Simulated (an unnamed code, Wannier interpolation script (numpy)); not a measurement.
# Strain and the Hall conductivities of MgTl, part 2 of 2

Aim: follow the Hall conductivities of MgTl as the cell is strained.

unnamed code; PBE, plane waves, spinors with spin–orbit coupling; Wannier interpolation.

So far. Step 6 (Wannier functions): The run wrote the overlaps, projections and energies for the next step. Step 8 (The state with spin–orbit coupling, the unnamed code): The run, held to time reversal, converged; its Fermi energy lies at 10.17 eV on this program's zero.

The database entry behind the starting cell differs from later determinations by our own check (0.1 to 0.3 % short, probably kX units), so it need not match the best structure at ambient conditions.

## Step 9: Overlaps and projections

Level of this step: PBE plane-wave DFT on spinors with spin-orbit coupling, PAW potentials; Wannier functions (unnamed code).

The Wannier step is made anew for this run.

Trial orbitals: Mg 3s, Mg 3p, Tl 6s and Tl 6p (16 spinor functions). The windows are counted from the Fermi energy of the run before: outer to 31.3 eV above it, frozen to 2.1 eV.

Contents of input.yaml:

```yaml
crystal:
  lattice:
    - [3.5539384, 0.0, 0.0]
    - [0.0, 3.5539384, 0.0]
    - [0.0, 0.0, 3.5539384]
  atoms:
    - { symbol: Mg, position: [0.0, 0.0, 0.0] }
    - { symbol: Tl, position: [0.5, 0.5, 0.5] }
kpoints:
  mp_grid: { grid: [6, 6, 6] }
scf:
  occupations: { method: fermi_dirac, width: 0.05 }
  n_extra_bands: 13
  max_iter: 120
hamiltonian:
  xc: pbe
magnetization:
  noncollinear: true
  spin_orbit: true
checkpoint:
  read: ck
output:
  wannier:
    kmesh: [4, 4, 4]
    projections:
      - { species: Mg, l: s, shell: 3 }
      - { species: Mg, l: p, shell: 3 }
      - { species: Tl, l: s, shell: 6 }
      - { species: Tl, l: p, shell: 6 }
    seedname: w
    disentanglement:
      window: [0.06, 41.44]
      frozen_window: [0.06, 12.23]
      conv_tol: 1.0e-07
      mix: 1.0
    minimise: true
    conv_tol: 1.0e-05
    max_iter: 1500
    write_tb: true
```

Command:

```sh
> dft run input.yaml --threads 2 --pin off --max-ram 5120MiB --backend cpu --events-out ev --progress --plain --runs-dir out
```

Numbers of over 12 decimals in the logs are rounded to 6 here.

What it wrote:

```text
[...]
Crystal: 2 atoms, lattice volume = 44.888 Å³
Basis set: ecut = 420 eV, 895 PW (Γ)
Bands: 36, of which v1, the nominal top of the filled ones, is band 23 counted from 1 (22 counted from 0)
Symmetry: 48 space group operations + 48 with time reversal
[...]
k-points: 20 of 216
Projection manifold: j_resolved (fully-relativistic pseudo-atomic orbitals)
[...]
k-point 0: bands = [... 19 lower, 0.2133, 11.7913, 11.7913, 13.0517, 13.0517, 13.0517, 13.0517, 14.2330, ... 9 higher]
  k-point 1: bands = [... 19 lower, 0.5636, 9.7783, 9.7783, 12.6127, 12.6127, 13.4491, 13.4491, 14.9739, ... 9 higher]
  k-point 2: bands = [... 19 lower, 1.6143, 6.7458, 6.7458, 13.5206, 13.5206, 14.5328, 14.5328, 15.7868, ... 9 higher]
  k-point 19: bands = [... 19 lower, 6.8213, 8.8588, 8.8588, 10.2124, 10.2124, 10.2124, 10.2124, 12.3162, ... 9 higher]
[...]
[key lines of the parts left out:]
SCF converged after 2 iterations
Magnetization: |M| = 0.0000 μB,  M = (+0.0000, +0.0000, +0.0000) μB
Free energy (F): -13403.898806 eV
Fermi energy:    10.169425 eV
```

Elapsed: 27 s, on 2 threads of Arm Neoverse V1, shared host; peak memory 0.61 GiB; 51 s of CPU time.

Numbers from this step:

- gauge-invariant spread: 22.16 Å²
- total spread: 29.12 Å²
- line searches of the spread: 35
- subspace iterations: 37
- mean miss of frozen states between mesh points: 0.1271 eV

The run warns that some states missed the solver's threshold; the test on the path below shows whether that reached the model.

## Step 10: Sums over the zone

The script again builds its own model from the overlaps and sums it.

Contents of berry.in:

```
seed = w
model = projections
fermi_energy = 10.16942
temperature = 300
threads = 2
electrons = 5
meshes = 28 28 28  60 60 60  88 88 88
reduce_mesh = true
outer_window = 0.06 40.23
frozen_window = 0.06 12.48
subspace_iterations = 15
spread_steps = 150
start = atomic
broadening = 0.2
bands_file = bands.tsv
path = 0 0 0  0 0.5 0  0.5 0.5 0  0 0 0  0.5 0.5 0.5  0 0.5 0
check_window = 1.5
```

Command:

```sh
> python berry.py berry.in
```

What it wrote:

```text
Wannier interpolation of Berry-phase quantities

 bands 82, functions 16, k-points 64 (4 4 4), neighbours 6
 states in the outer window: 46 to 62; frozen: 4 to 12
 subspace: Omega_I = 21.0519 A^2 after 15 iterations; least singular value of the projections 1.68e-01; spread descent 15 steps; share on the trial orbitals 0.9713
 total spread 33.2708 A^2
   n      centre (A)                     spread (A^2)
   1    0.0000    0.0000    0.0000     2.1550
   2    0.0000    0.0000    0.0000     2.1550
   3    0.0000    0.0000    0.0000     1.9686
   4    0.0000    0.0000    0.0000     1.9686
   5    0.0000    0.0000    0.0000     1.9686
   6    0.0000    0.0000    0.0000     1.9686
[...]
sums are averaged over 96 operations of the point group (48 with time reversal)
 Fermi level of the model for 5 electrons at 300 K: 10.2077 eV (+38 meV from the typed one)

 bands on the path within 1.5 eV of the Fermi level: miss against the run's own, r.m.s. 190.5 meV, largest 633 meV (342 levels)
 model ready after 4 s

 anomalous Hall conductivity at the Fermi level (S/cm)
   mesh            T = 0: yz          zx          xy    |  T: yz          zx          xy       seconds   points summed
   28   28   28          0.0         0.0         0.0  |         0.0         0.0         0.0       5.3     21952
   60   60   60          0.0         0.0         0.0  |         0.0         0.0         0.0       1.9      7680
   88   88   88          0.0         0.0         0.0  |         0.0         0.0         0.0       5.6     23296
 mesh 28 28 28: spin Hall z:xy x:yz y:zx       2.8       2.8       2.8; orbital     825.3     825.3     825.3; Nernst   0.000   0.000   0.000
 mesh 60 60 60: spin Hall z:xy x:yz y:zx      -3.2      -3.2      -3.2; orbital     815.9     815.9     815.9; Nernst   0.000   0.000   0.000
 mesh 88 88 88: spin Hall z:xy x:yz y:zx      -1.7      -1.7      -1.7; orbital     817.7     817.7     817.7; Nernst   0.000   0.000   0.000
 largest part removed by the averaging on the shifted mesh 28 28 28 (noise of model and mesh): ahc 0, shc 11, ohc 6

 at the Fermi level, T = 300 K: states below 5.000, density of states 0.594 /eV a cell
[...]
plasma energies xx yy zz (eV):    9.511    9.511    9.511
[...]
spin Hall conductivity ((hbar/e) S/cm); rows current, columns field
   x         0.0        0.0        0.0
             0.0        0.0       -1.7
             0.0        1.7        0.0
   y         0.0        0.0        1.7
             0.0        0.0        0.0
            -1.7        0.0        0.0
   z         0.0       -1.7        0.0
             1.7        0.0        0.0
             0.0        0.0        0.0
 orbital (atom-centred) Hall conductivity ((hbar/e) S/cm); rows current, columns field
   x         0.0        0.0        0.0
             0.0        0.0      817.7
             0.0     -817.7        0.0
   y         0.0        0.0     -817.7
             0.0        0.0        0.0
           817.7        0.0        0.0
   z         0.0      817.7        0.0
          -817.7        0.0        0.0
             0.0        0.0        0.0
[...]
done after 17 s
```

Wall time 17 s (2 threads); peak memory 0.25 GiB; 31 s of CPU time.

The model misses the run's bands near the Fermi energy by more than 50 meV r.m.s. or 400 meV, so its sums are not taken as properties.

Read from the output:

```
least singular value of the projections            : 0.1684
miss along the path near the Fermi energy, r.m.s.  : 0.1905 eV
miss along the path near the Fermi energy, largest : 0.6335 eV
```

## Step 11: Summary of results

```yaml
comparison: none obtained
```

**Reading.** Fewer than two runs gave values that stand (unstrained: the model missed its limits, axial strain -0.040: the model missed its limits and volume strain -0.060: the model missed its limits), so the series gives no comparison.

[Logs and program files are shortened in this print: banners, set-up blocks, solver, clock and traceback lines can be left out without a mark of their own.]

[Logs are printed without paths, hosts, clocks, repeated set-up lines and the standing remarks that a program may print on its own settings, such as how far it seeks lower states.]

[Hosts, paths, dates, database ids (printed as entryN), source tags and the programs' standing remarks are cut or masked in the printed files.]

[Where a cell is said to come from a database of computed structures, the database is the Materials Project.]

[Lattice constants of own cells that a recipe calls measured were typed without a cited source.]
